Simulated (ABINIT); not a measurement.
# A GW chain in ABINIT: AlAs (F-43m)

Aim: the G0W0 gap of AlAs (F-43m) on LDA, step by step.

Program: ABINIT 10.8.3. Level of theory: LDA and many-body steps on it, plane waves. Results are calculated unless marked as measured.

**What was measured.**

- Gap 3.018 eV: lowest direct gap at Gamma; earlier measurement quoted from literature, technique not stated; 300 K; bulk crystal (pure AlAs, literature value used as model input) (quoted in “Simultaneous Measurement of Mid-Infrared Refractive Indices in Thin-Film Heterostructures: Methodology and Results for GaAs/AlGaAs”, 2023, arxiv:2301.08293).

## (1) Starting point

The structure is cubic, space group F-43m (No. 216). The conventional cell has a = 5.661 Å, b = 5.661 Å, c = 5.661 Å, α = 90.00°, β = 90.00°, γ = 90.00°. Nearest to Al lie 4 As at 2.45 Å. Nearest to As lie 4 Al at 2.45 Å. Farther neighbours are not listed.

The cell and positions come from the Crystallography Open Database and are kept as given unless a step says otherwise.

## (2) Ground state

This step: ABINIT 10.8.3; DFT, LDA, plane waves, norm-conserving pseudopotentials.

The ground-state density comes first.

The input, run.abi:

```
acell 3*1.0 Angstrom
rprim 
  -0.000000000000 2.830400000000 2.830400000000
  2.830400000000 0.000000000000 2.830400000000
  2.830400000000 2.830400000000 0.000000000000
ntypat 2
znucl 13 33
natom 2
typat 1 2
xred 
  0.000000000000 0.000000000000 0.000000000000
  0.250000000000 0.250000000000 0.250000000000
pp_dirpath "pseudos"
pseudos "Al.upf, As.upf"
ecut 34
ngkpt 6 6 6
nshiftk 1
shiftk 0 0 0
kptopt 1
chksymbreak 0
nband 14
occopt 1
tolvrs 1e-10
nstep 60
prtwf 0
optforces 0
optstress 0
indata_prefix "in"
outdata_prefix "out"
tmpdata_prefix "tmp"
```

On the command line:

```
OMP_NUM_THREADS=1 mpirun -n 4 abinit run.abi > log
```

Numbers of over 12 decimals in the logs are rounded to 6 here.

The log of the run:

```text
.Version 10.8.3 of ABINIT. v10.8.2 released Aug 2026.

 Symmetries : space group F-4 3 m (#216); Bravais cF (face-center cubic)
================================================================================
 Values of the parameters that define the memory need of the present run
     intxc =       0    ionmov =       0      iscf =       7    lmnmax =       6
     lnmax =       6     mgfft =      40  mpssoang =       3    mqgrid =    3001
     natom =       2  nloc_mem =       1    nspden =       1   nspinor =       1
    nsppol =       1      nsym =      24    n1xccc =    2501    ntypat =       2
    occopt =       1   xclevel =       1
-    mband =          14        mffmem =           1         mkmem =           4
       mpw =        2909          nfft =       64000          nkpt =          16
================================================================================
  Rough estimation (10% accuracy) of disk space for files :
================================================================================

--------------------------------------------------------------------------------
------------- Echo of variables that govern the present computation ------------
--------------------------------------------------------------------------------
 -outvars: echo values of preprocessed input variables --------
            acell      1.8897261259E+00  1.8897261259E+00  1.8897261259E+00 Bohr

      chksymbreak           0
             ecut      3.40000000E+01 Hartree
-          fftalg         312

              ixc       -1012
              kpt      0.00000000E+00  0.00000000E+00  0.00000000E+00
                       1.66666667E-01  0.00000000E+00  0.00000000E+00
                       3.33333333E-01  0.00000000E+00  0.00000000E+00
                       5.00000000E-01  0.00000000E+00  0.00000000E+00
                       1.66666667E-01  1.66666667E-01  0.00000000E+00
                       3.33333333E-01  1.66666667E-01  0.00000000E+00
                       5.00000000E-01  1.66666667E-01  0.00000000E+00
                      -3.33333333E-01  1.66666667E-01  0.00000000E+00
                      -1.66666667E-01  1.66666667E-01  0.00000000E+00
   [... 5 further rows ...]
                      -3.33333333E-01  3.33333333E-01  1.66666667E-01
                      -3.33333333E-01  5.00000000E-01  1.66666667E-01
         kptrlatt        6    0    0      0    6    0      0    0    6
          kptrlen      4.53850618E+01
P           mkmem           4
            natom           2
            nband          14
            ngfft          40      40      40
             nkpt          16
            nstep          60
             nsym          24
           ntypat           2
              occ      2.000000  2.000000  2.000000  2.000000  2.000000  2.000000
                       2.000000  2.000000  2.000000  0.000000  0.000000  0.000000
                       0.000000  0.000000
        optforces           0
        optstress           0
            prtwf           0
            rprim     -0.0000000000E+00  2.8304000000E+00  2.8304000000E+00
[...]
spgroup         216

           tolvrs      1.00000000E-10

             xred      0.0000000000E+00  0.0000000000E+00  0.0000000000E+00
[...]
znucl       13.00000   33.00000

================================================================================

 chkinp: Checking input parameters for consistency.

================================================================================
== DATASET  1 ==================================================================
-   mpi_nproc: 4, omp_nthreads: 1 (-1 if OMP is not activated)

--- !DatasetInfo
iteration_state: {dtset: 1, }
dimensions: {natom: 2, nkpt: 16, mband: 14, nsppol: 1, nspinor: 1, nspden: 1, mpw: 2909, }
cutoff_energies: {ecut:  34.0, pawecutdg:  -1.0, }
electrons: {nelect:   1.80000000E+01, charge:   0.00000000E+00, occopt:   1.00000000E+00, tsmear:   1.00000000E-02, }

 Real(R)+Recip(G) space primitive vectors, cartesian coordinates (Bohr,Bohr^-1):
 R(1)=  0.0000000  5.3486808  5.3486808  G(1)= -0.0934810  0.0934810  0.0934810
 R(2)=  5.3486808  0.0000000  5.3486808  G(2)=  0.0934810 -0.0934810  0.0934810
 R(3)=  5.3486808  5.3486808  0.0000000  G(3)=  0.0934810  0.0934810 -0.0934810
 Unit cell volume ucvol=  3.0603426E+02 bohr^3
 Angles (23,13,12)=  6.00000000E+01  6.00000000E+01  6.00000000E+01 degrees

 getcut: wavevector=  0.0000  0.0000  0.0000  ngfft=  40  40  40
         ecut(hartree)=     34.000   => boxcut(ratio)=   2.01462

--- Pseudopotential description ------------------------------------------------
- Al Generated using ONCVPSP code by D. R. Hamann
- 13.00000   3.00000  180309                  znucl, zion, pspdat
12 -1012 2 -1 1854                            pspcod,pspxc,lmax,lloc,mmax
     nproj     2     2     2
  pspatm : epsatm=    0.57439143
         --- l  ekb(1:nproj) -->
[...]
pspatm: atomic psp has been read  and splines computed

- As Generated using ONCVPSP code by D. R. Hamann
- 33.00000  15.00000  180309                  znucl, zion, pspdat
12 -1012 2 -1 1326                            pspcod,pspxc,lmax,lloc,mmax
     nproj     2     2     2
  pspatm : epsatm=   28.05037194
         --- l  ekb(1:nproj) -->
[...]
2   -9.901684   -4.018623
 pspatm: atomic psp has been read  and splines computed

   5.15245741E+02                                ecore*ucvol(ha*bohr**3)
--------------------------------------------------------------------------------

_setup2: Arith. and geom. avg. npw (full set) are    2900.005    2899.988

================================================================================

--- !BeginCycle
iteration_state: {dtset: 1, }
solver: {iscf: 7, nstep: 60, nline: 4, wfoptalg: 0, }
tolerances: {tolvrs: 1.00E-10, }

     iter   Etot(hartree)      deltaE(h)  residm     vres2
 ETOT  1  -107.46170568116    -1.075E+02 1.423E+00 2.177E+01
 ETOT  2  -108.35627685261    -8.946E-01 5.245E-02 3.720E+01
 ETOT  3  -108.36269989926    -6.423E-03 8.683E-03 6.991E+00
 ETOT  4  -108.36414795227    -1.448E-03 4.280E-03 2.029E-02
 ETOT  5  -108.36415183941    -3.887E-06 3.374E-03 2.601E-03
 ETOT  6  -108.36415220582    -3.664E-07 1.154E-03 6.093E-04
 ETOT  7  -108.36415231861    -1.128E-07 1.252E-03 8.411E-06
 ETOT  8  -108.36415232017    -1.560E-09 2.823E-04 3.489E-08
 ETOT  9  -108.36415232018    -1.297E-11 2.588E-04 1.782E-10
 ETOT 10  -108.36415232018     1.748E-12 5.482E-05 4.197E-13

 At SCF step   10       vres2   =  4.20E-13 < tolvrs=  1.00E-10 =>converged.

--- !ResultsGS
iteration_state: {dtset: 1, }
comment   : Summary of ground state results
lattice_vectors:
- [ -0.0000000,   5.3486808,   5.3486808, ]
- [  5.3486808,   0.0000000,   5.3486808, ]
- [  5.3486808,   5.3486808,   0.0000000, ]
lattice_lengths: [   7.56418,    7.56418,    7.56418, ]
lattice_angles: [ 60.000,  60.000,  60.000, ] # degrees, (23, 13, 12)
lattice_volume:   3.0603426E+02
convergence: {deltae:  1.748E-12, res2:  4.197E-13, residm:  5.482E-05, diffor:  0.000E+00, }
etotal    :  -1.08364152E+02
entropy   :   0.00000000E+00
fermie    :   1.36295806E-01
cartesian_stress_tensor: null
pressure_GPa: null
xred      :
- [  0.0000E+00,   0.0000E+00,   0.0000E+00, Al]
- [  2.5000E-01,   2.5000E-01,   2.5000E-01, As]
cartesian_forces: null
force_length_stats: {min: null, max: null, mean: null, }

 Integrated electronic density in atomic spheres:
 ------------------------------------------------
 Atom  Sphere_radius  Integrated_density
    1        2.00000          0.89766213
    2        2.00000         12.43672547
================================================================================

 ----iterations are completed or convergence reached----

 Mean square residual over all n,k,spin=   37.836E-08; max=  54.819E-06
 reduced coordinates (array xred) for    2 atoms
       0.000000000000      0.000000000000      0.000000000000
       0.250000000000      0.250000000000      0.250000000000
 rms dE/dt=  0.0000E+00; max dE/dt=  0.0000E+00; dE/dt below (all hartree)
    1       0.000000000000      0.000000000000      0.000000000000
    2       0.000000000000      0.000000000000      0.000000000000

 cartesian coordinates (angstrom) at end:
    1      0.000000     0.000000     0.000000
    2      1.415200     1.415200     1.415200
 length scales=  1.889726125908  1.889726125908  1.889726125908 bohr
              =  1.000000000000  1.000000000000  1.000000000000 angstroms
 prteigrs : about to open file out_EIG
 Fermi (or HOMO) energy (hartree) =   0.13630   Average Vxc (hartree)=  -0.35131
 Eigenvalues (hartree) for nkpt=  16  k points:
 kpt#   1, nband= 14, wtk=  0.00463, kpt=  0.0000  0.0000  0.0000 (reduced coord)
  -1.13540   -1.13540   -1.13540   -1.13497   -1.13497   -0.30167    0.13630    0.13630
   0.13630    0.20372    0.29299    0.29299    0.29299    0.45382
 prteigrs : prtvol=0 or 1, do not print more k-points.

--- !EnergyTerms
iteration_state     : {dtset: 1, }
comment             : Components of total free energy in Hartree
kinetic             :  7.68045995159480E+01
hartree             :  3.74650109435326E+01
xc                  : -2.44878598187594E+01
Ewald energy        : -5.35193629854688E+01
psp_core            :  1.68362112340725E+00
local_psp           : -9.59838251924781E+01
non_local_psp       : -5.03263359063582E+01
total_energy        : -1.08364152320177E+02
total_energy_eV     : -2.94873880400265E+03
band_energy         : -1.16408671593745E+01

== END DATASET(S) ==============================================================
================================================================================

 -outvars: echo values of variables after computation  --------
           etotal     -1.0836415232E+02
            nband          14
             nkpt          16
          spgroup         216
 [... the other variables as echoed above ...]

 Calculation completed.
```

Wall time 9.9 s (4 MPI ranks of Intel Xeon Platinum 8375C at 2.90GHz (Ice Lake), shared host); peak memory 0.32 GiB.

Numbers from this step:

* total energy: -2948.7388 eV
* gap: 1.351 eV
* k of the valence top: 0, 0, 0
* k of the conduction bottom: 0.5, 0.5, 0
* least direct gap: 1.835 eV

The gap is indirect, with the least direct gap 0.48 eV higher.

(Continued in part 2 of 3.)

[Paths, hosts, dates, memory and timing lines, banners, echoed tables and standing remarks are left out of the program output.]

[Logs are printed without paths, hosts, clocks, repeated set-up lines and the standing remarks that a program may print on its own settings, such as how far it seeks lower states.]

[Runs of the session that timed out or met a known fault of the program may be left out.]

[Hosts, paths, dates, database ids (printed as entryN), source tags and the programs' standing remarks are cut or masked in the printed files.]

[G0W0 gaps are taken among the corrected bands and points alone; a level outside them can change the order at an edge.]

[Where the unnamed code stands beside ABINIT at settings called matched, ABINIT's density can come from a denser mesh and the files from another edition; pairs whose starting gaps differed by over 0.03 eV were left out, so agreement reads better than it is.]
